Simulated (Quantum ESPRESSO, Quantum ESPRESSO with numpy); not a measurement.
# CsBr: Seebeck coefficient, 600 K against p-type doping, fitted and tested on a withheld row

The database entry behind the starting cell differs from later determinations by our own check (0.1 to 0.3 % short, probably kX units), so it need not match the best structure at ambient conditions.

System: CsBr, 1 Cs and 1 Br in the cell, space group Pm-3m. Cell as run: a = 4.286, b = 4.286, c = 4.286 Å, angles 90.0, 90.0, 90.0°, 2 atoms. From the study “Band extrema and thermoelectric coefficients of CsBr”.

Method: DFT LDA, scalar-relativistic, plane waves, PseudoDojo norm-conserving pseudopotentials (Quantum ESPRESSO 7.5). Settings shared by all rows: cutoff 48 Ry. The valence top is 3-fold degenerate, so holes have several branches whose masses depend on direction. Spin–orbit coupling, left out here, would split a branch off, which lowers the hole density of states and the p-type Seebeck coefficient. Semilocal functionals usually give gaps that are too small, and light masses that are too light along with them. Spin–orbit coupling is left out, which can shift and split bands of the heavier elements.

Mean of the diagonal.

Results; the value marked ? is withheld:

```csv
p-type doping (cm⁻³),"Seebeck coefficient, 600 K (μV/K)"
1.000e17,1060.1
1.000e18,861.7
3.000e18,?
1.000e19,663.3
3.000e19,568.7
1.000e20,465.2
3.000e20,371.4
1.000e21,270.4
```

**Question.** What Seebeck coefficient, 600 K should the row at p-type doping = 3.000e18 cm⁻³ hold? Fit a suitable law to the other rows.

**Law.** For a non-degenerate semiconductor the Seebeck coefficient moves by (k/e) ln 10 = 198 μV/K for each decade of carriers, a straight line in log10 n. Only rows with |S| over 200 μV/K (a picked bound, near the onset of degeneracy) and past any maximum of |S| are used. In symbols, S = c0 + c1 log10 n, with Seebeck coefficient, 600 K in μV/K.

**Fit.** Least squares on 7 rows: the means are 19.2791 for log10 n and 608.686 for the value; the sums about the means are Sxx = 11.8636 and Sxy = -2345.44. So c1 = Sxy/Sxx = -197.701 and c0 = 608.686 − c1 × 19.2791 = 4420.19.

```
p-type doping (cm⁻³)  log10 n  computed      fit  computed − fit
            1.000e17       17    1060.1  1059.27            0.83
            1.000e18       18     861.7   861.57            0.13
            1.000e19       19     663.3   663.87           -0.57
            3.000e19   19.477     568.7   569.57           -0.87
            1.000e20       20     465.2   466.17           -0.97
            3.000e20   20.477     371.4   371.87           -0.47
            1.000e21       21     270.4   268.47            1.93
```

The slope is -198 μV/K a decade, 100 % of the non-degenerate 198.

**Prediction.** At p-type doping = 3.000e18 cm⁻³, log10 n = 18.477, so the law predicts 767.27 μV/K. The computed value is 767.0 μV/K, 0.27 below the prediction (under 0.1 % of it). The row lies between fitted rows, so this is an interpolation. The miss is smaller than the rms residual of the fit, 0.98.

Wall times in the study that this comes from, which may hold more runs than are used here (Quantum ESPRESSO's pw.x, LDA, CsBr, 2 atoms, cutoff 48 Ry), all on 4 MPI ranks of Intel Xeon Platinum 8259CL at 2.50GHz (Skylake/Cascade Lake), shared host:

| run | k-mesh | dense mesh | wall time |
| --- | --- | --- | --- |
| SCF | 4×4×4 | – | 5.6 s |
| SCF | 6×6×6 | – | 8.7 s |
| states at fixed density | 16×16×16 | 16×16×16 | 59 s |
| bands at fixed density | – | – | 73 s |

Each time is that of one step. Some steps read the files of earlier runs, which need not all be listed here.

[Launcher and loader lines and one remark on files are left out of these logs.]

[Logs are printed without paths, hosts, clocks, repeated set-up lines and the standing remarks that a program may print on its own settings, such as how far it seeks lower states.]

[Hosts, paths, dates, database ids (printed as entryN), source tags and the programs' standing remarks are cut or masked in the printed files.]
